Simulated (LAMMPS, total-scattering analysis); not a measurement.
**From input file to S(Q): 56SiO2-37Al2O3-2Li2O-2BaO-3K2O (mol %)**

The run below follows 56SiO2-37Al2O3-2Li2O-2BaO-3K2O (mol %) down in temperature and asks what total scattering would show at each stop.

Method: classical molecular dynamics (LAMMPS) with the Morse and Coulomb pair potential with partial charges (Pedone, Malavasi, Menziani, Cormack and Segre, J. Phys. Chem. B 110, 11780 (2006)). Composition: Si 15.0, Al 20.0, Li 1.0, Ba 0.5, K 1.8, O 61.8 atom %; 1002 atoms.

## The run

The step of 2 fs has to resolve the fastest vibration, that of the lightest atoms and stiffest bonds. The random start is relaxed with capped moves and melted at fixed volume, so that it is forgotten as far as a few ps allow. The hottest part of the cooling also runs at fixed volume, because an open network can foam at zero pressure; below that the barostat finds the density. Long-range Coulomb forces go by PPPM, as in the potential's fit.

in.lmp:

```
# melt and quench of 56SiO2-37Al2O3-2Li2O-2BaO-3K2O (mol %)
units metal
atom_style charge
boundary p p p
region box block 0 24.1746 0 24.1746 0 24.1746
create_box 6 box
mass 1 28.0850   # Si
mass 2 26.9815   # Al
mass 3 6.9400   # Li
mass 4 137.3270   # Ba
mass 5 39.0983   # K
mass 6 15.9990   # O
create_atoms 1 random 150 599 NULL overlap 1.5 maxtry 2000
create_atoms 2 random 200 606 NULL overlap 1.5 maxtry 2000
create_atoms 3 random 10 613 NULL overlap 1.5 maxtry 2000
create_atoms 4 random 5 620 NULL overlap 1.5 maxtry 2000
create_atoms 5 random 18 627 NULL overlap 1.5 maxtry 2000
create_atoms 6 random 619 634 NULL overlap 1.5 maxtry 2000
pair_style hybrid/overlay pedone 5.5 coul/long 8.0
pair_coeff * * coul/long
pair_coeff 1 6 pedone 0.340554 2.006700 2.100000 1   # Si-O
pair_coeff 2 6 pedone 0.361581 1.900442 2.164818 0.9   # Al-O
pair_coeff 3 6 pedone 0.001114 3.429506 2.681360 1   # Li-O
pair_coeff 4 6 pedone 0.065011 1.547596 3.393410 5   # Ba-O
pair_coeff 5 6 pedone 0.011612 2.062605 3.305308 5   # K-O
pair_coeff 6 6 pedone 0.042395 1.379316 3.618701 22   # O-O
set type 1 charge 2.4
set type 2 charge 1.8
set type 3 charge 0.6
set type 4 charge 1.2
set type 5 charge 0.6
set type 6 charge -1.2
kspace_style pppm 1.0e-4
neigh_modify delay 0 every 1 check yes
thermo_style custom step time temp pe press density
thermo_modify norm yes
timestep 0.002
thermo 100
minimize 1e-4 1e-4 200 2000
reset_timestep 0
velocity all create 3500 600 mom yes dist gaussian
fix lim all nve/limit 0.05
fix lan all langevin 3500 3500 0.2 601 zero yes
thermo 500
run 1000 post no
unfix lim
unfix lan
thermo 1333
fix md all nvt temp 3500 3500 0.2
run 4000 post no
unfix md
thermo 1625
fix md all nvt temp 3500 2200 0.2
run 3250 post no
unfix md
thermo 200
fix md all npt temp 2200 1800 0.2 iso 0 0 2
run 1000 post no
unfix md
thermo 1250
fix md all npt temp 1800 1800 0.2 iso 0 0 2
run 2500 post no
unfix md
print "== production at 1800 K"
dump d all custom 200 s0.traj id type xu yu zu
dump_modify d sort id format float %.3f
thermo 100
fix md all npt temp 1800 1800 0.2 iso 0 0 2
run 4000 post no
unfix md
undump d
[... 1 more blocks of the same form, at 1500 K ...]
thermo 600
fix md all npt temp 1500 300 0.2 iso 0 0 2
run 3000 post no
unfix md
thermo 1250
fix md all npt temp 300 300 0.2 iso 0 0 2
run 2500 post no
unfix md
print "== production at 300 K"
dump d all custom 200 s2.traj id type xu yu zu
dump_modify d sort id format float %.3f
thermo 100
fix md all npt temp 300 300 0.2 iso 0 0 2
run 4000 post no
unfix md
undump d
```

```console
$ lmp -in in.lmp -log none -nocite
```

```text
[a thinned log: between the lines shown up to 5 are left out unmarked, longer gaps are marked]
LAMMPS (22 Jul 2025 - Update 4)
Created orthogonal box = (0 0 0) to (24.1746 24.1746 24.1746)
Created 150 atoms
Created 200 atoms
Created 10 atoms
Created 5 atoms
Created 18 atoms
Created 619 atoms
PPPM initialization ...
  G vector (1/distance) = 0.37278683
  grid = 24 24 24
  estimated relative force accuracy = 8.8182369e-05
   Step          Time           Temp          PotEng         Press         Density
         0   0              0             -1.3319516      578263.85      2.4649941
  Stopping criterion = energy tolerance
[... 17 lines left out ...]
      5000   10             3533.5479     -14.31331      -1064.7496      2.4649941
[... 8 lines left out ...]
      8800   17.6           2028.3665     -14.634494     -9414.5996      2.6429874
[... 8 lines left out ...]
     11750   23.5           1728.3479     -14.688056      4803.9821      2.7765292
== production at 1800 K (one thermo line in eight is kept)
[... 6 lines left out ...]
     15700   31.4           1805.6093     -14.69164      -598.38486      2.7802984
[... 15 lines left out ...]
== production at 1500 K (one thermo line in eight is kept)
     19000   38             1417.2705     -14.745158     -7230.7543      2.8163564
[... 8 lines left out ...]
     23400   46.8           1421.9402     -14.776468      3872.1496      2.8784913
[... 8 lines left out ...]
     26250   52.5           324.12269     -14.938541      947.63172      2.9619605
     28500   57             293.29717     -14.940389      2452.9597      2.9698799
Loop time of 15.6375 s on 1 MPI rank(s) for 2500 steps with 1002 atoms
== production at 300 K (one thermo line in eight is kept)
   Step          Time           Temp          PotEng         Press         Density
     28500   57             293.29717     -14.940389      2453.0004      2.9698799
     29300   58.6           302.9274      -14.941356     -1183.5748      2.9657618
     30100   60.2           310.2598      -14.938629      2538.2063      2.9620011
     30900   61.8           310.38135     -14.93883       952.60218      2.9609092
     31700   63.4           294.88485     -14.941424     -3033.6412      2.9555322
     32500   65             304.43142     -14.939658     -5897.6792      2.9517106
Loop time of 24.9864 s on 1 MPI rank(s) for 4000 steps with 1002 atoms
```

Run time: 3.3 min on 1 thread of Arm Neoverse V1, with other jobs on the host, peak memory 0.1 GiB.

## Analysis

S(Q) is the Faber–Ziman total, Σ ci cj fi fj (Sij − 1)/⟨f⟩² + 1. Below 4 Å⁻¹ the partials are summed on the cell's own reciprocal vectors (from 0.27 Å⁻¹) and folded with a Gaussian of σ = 0.07 Å⁻¹; above it they are transforms of g(r) out to 11.6 Å, tapered over the last 40 %. X-rays take neutral-atom form factors, neutrons coherent lengths (Si 4.15071, Al 3.449, Li -1.93, Ba 5.07, K 3.67, O 5.8037 fm). Absorption by Li is ignored. G(r) = 4πrρ₀[g(r) − 1] carries the resolution of a Lorch-windowed transform up to 25 Å⁻¹. The patterns are simulated, not measured. The potential has fixed partial charges and no three-body term, so angles and changes of cation coordination with composition are its weak points, and some glasses come out too dense. Each stop is averaged over 20 or 21 frames.

| T (K) | state | density (g/cm³) | first clear X-ray maximum (Å⁻¹) | its height (X-ray) | first clear neutron maximum (Å⁻¹) | its height (neutron) | Si–O (Å) | O around Si | Al–O (Å) | O on one former (%) | held | D over the elements, rough (10⁻⁹ m²/s) |
| --- | --- | --- | --- | --- | --- | --- | --- | --- | --- | --- | --- | --- |
| 1800 | viscous | 2.757 | 2.07 | 1.28 | 1.85 | 0.84 | 1.59 | 3.97 | 1.72 | 0.8 | pressure | 0.017 to 10 |
| 1500 | rigid | 2.842 | 1.97 | 1.32 | 1.91 | 0.86 | 1.59 | 3.98 | 1.73 | 0.9 | pressure | - |
| 300 | rigid | 2.959 | 2.14 | 1.41 | 2.10 | 0.81 | 1.60 | 4.00 | 1.74 | 0.3 | pressure | - |

neutron S(Q):

```
Q (Å⁻¹)  1800 K  1500 K  300 K
    0.8    0.21    0.15   0.12
    1.1    0.20    0.18   0.16
    1.4    0.38    0.30   0.27
    1.7    0.69    0.69   0.62
    2.0    0.79    0.83   0.79
    2.3    0.58    0.57   0.58
    2.6    0.96    1.00   0.83
    2.9    1.21    1.30   1.38
    3.2    0.82    0.80   0.81
    3.5    0.75    0.75   0.63
    3.8    0.77    0.75   0.76
    4.1    0.89    0.90   0.83
    4.4    1.10    1.10   1.07
    4.7    1.33    1.33   1.43
    5.0    1.40    1.42   1.50
    5.3    1.25    1.26   1.31
    5.6    1.00    1.01   1.02
    5.9    0.84    0.83   0.79
    6.2    0.79    0.77   0.71
    6.5    0.80    0.78   0.73
    6.8    0.84    0.84   0.80
    7.1    0.94    0.94   0.93
    7.4    1.05    1.05   1.08
    7.7    1.10    1.12   1.15
    8.0    1.10    1.12   1.16
    8.3    1.07    1.08   1.10
    8.6    1.03    1.03   1.02
    8.9    1.01    1.01   0.99
```

At 300 K the maxima of S(Q), Q in Å⁻¹ (height), are X-ray: 2.14 (1.41), 4.76 (1.58), 8.22 (1.14), 12.27 (1.08); neutron: 2.10 (0.81), 2.80 (1.64), 4.90 (1.52), 7.89 (1.17). Its shells:

```
 pair  first peak (Å)  g there  first minimum (Å)  g there                    neighbours  X-ray weight (f = Z)  neutron weight
 Si–O            1.60     16.7               2.04     0.00    4.0 O per Si, 1.0 Si per O                  0.20            0.18
 Al–O            1.74      9.1               2.48     0.14    4.4 O per Al, 1.4 Al per O                  0.24            0.20
 Li–O            2.04      3.9               2.60     0.54    4.0 O per Li, 0.1 Li per O                  0.00           -0.01
  O–O            2.64      3.8               3.68     0.53                          10.8                  0.23            0.52
  K–O            2.74      2.4               3.74     0.73     10.3 O per K, 0.3 K per O                  0.03            0.02
Si–Li            2.79      2.7               3.60     0.86  0.2 Li per Si, 2.9 Si per Li                  0.00            0.00
Al–Li            2.97      2.6               4.18     0.41  0.2 Li per Al, 4.7 Al per Li                  0.00            0.00
Al–Al            3.07      3.0               3.72     0.52                           4.2                  0.06            0.02
Si–Si            3.11      3.9               3.44     0.22                           1.7                  0.04            0.02
Si–Al            3.19      3.5               3.62     0.51  3.5 Al per Si, 2.6 Si per Al                  0.10            0.03
```

Bonded neighbours (only these pairs count: cutoffs Si–O 2.04 Å, Al–O 2.48 Å, Li–O 2.6 Å, K–O 3.74 Å): Si: 4 100 %; Al: 4 66 %, 5 30 %, 6 4.4 %; Li: 2 5.0 %, 3 35 %, 4 25 %, 5 30 %, 6 5.0 %; K: 6 1.4 %, 7 4.2 %, 8 12 %, 9 11 %, 10 24 %, 11 21 %, 12 19 %, 13 2.8 %, 14 4.2 %; O: 2 37 %, 3 53 %, 4 10 %, 5 0.7 %. For Li–O and K–O g doesn't fall to zero at the cutoff, so those shares hang on where it is put. Oxygen by network formers bound (Si, B, P, Ge and Al count): two 63 %, three or more 37 %. O–Si–O peak at 106°, O–Al–O peak at 104° and Si–O–Si peak at 154°. These counts come from 4 frames.

The tapered transform alone would put 1.48 at the neutron maximum of 2.80 Å⁻¹, where the reciprocal vectors give 1.64: a cut in r lowers sharp peaks, which is why the direct sum is used there.

**Reading.** From 1800 to 300 K the sample goes from a slowly flowing liquid to rigid on the time of the run, and the density goes from 2.757 to 2.959 g/cm³. The first Si–O shell holds 4.0 O at 1.60 Å, and g falls to nearly zero behind it. The first Al–O shell holds 4.4 O at 1.74 Å. Anions around each cation, with the position of the first peak: K 10.3 (K–O 2.74 Å, to 3.74 Å, a soft count), Li 4.0 (Li–O 2.04 Å, to 2.60 Å, a soft count), Al 4.4 (Al–O 1.74 Å, to 2.48 Å) and Si 4.0 (Si–O 1.60 Å, to 2.04 Å). The weights that differ most between the probes (X-ray, neutron): O–O 0.23 and 0.52, Si–Al 0.10 and 0.03 and Al–Al 0.06 and 0.02. At 2.80 Å⁻¹ neutrons show a peak (1.64) where X-rays give 0.62: term by term, w(S − 1) with f = Z as a rough X-ray weight: O–O +1.85 against +0.82, Al–O -0.68 against -0.83 and Si–Al +0.07 against +0.20 (neutron against X-ray). The quench is many orders of magnitude faster than melt spinning, so the glass is little relaxed.

[Logs are printed without paths, hosts, clocks, repeated set-up lines and the standing remarks that a program may print on its own settings, such as how far it seeks lower states.]
